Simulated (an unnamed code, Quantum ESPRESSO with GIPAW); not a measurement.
# Reading a 11B spectrum of NaBH4

A crystal of composition NaBH4 (one database entry, not always the ambient form) has the 11B spectrum and parameters below, calculated by GIPAW (PBEsol; quadrupolar values from a field gradient by the unnamed code; shifts against BF3.Et2O, scatter of the reference line 2 ppm; spans on the shift scale).

Simulated spectrum, 11B fast MAS, 11.7 T (159.9 MHz), central transition to second order, lines broadened by 0.5 ppm; rigid lattice, with dipolar and J couplings and satellite transitions left out: a single narrow line at -45.2 ppm.

| line | δ_iso (ppm) | relative area | span (ppm) | skew | \|C_Q\| (MHz) | η_Q |
| --- | --- | --- | --- | --- | --- | --- |
| A | -45.2 | 1 | 2.4 | 0.41 | 0.10 | 0.86 |

What coordination and symmetry does each B site have?

A: η_Q above zero rules out an axis of order three or more.  The structure behind these values (space group Pnma; other structures could give like values):

| line | surroundings | neighbours | bonds (Å) | site symmetry |
| --- | --- | --- | --- | --- |
| A | BH4 | 4 | 1.231 | m |

Measured cost of this study's runs, whether or not they are used above (PBEsol, NaBH4, 24 atoms, k-mesh 3×4×3), on shared hosts:

| program | run | cutoff | hardware | wall time |
| --- | --- | --- | --- | --- |
| unnamed code | SCF and fields at the nuclei | 420 eV | 8 threads of Arm Neoverse V2 | 3.6 s |

Each time is that of one step. Some steps read the files of earlier runs, which need not all be listed here.

[Hosts, paths, dates, database ids (printed as entryN), source tags and the programs' standing remarks are cut or masked in the printed files.]

[This study's Quantum ESPRESSO runs used a patched development version (8.0dev).]
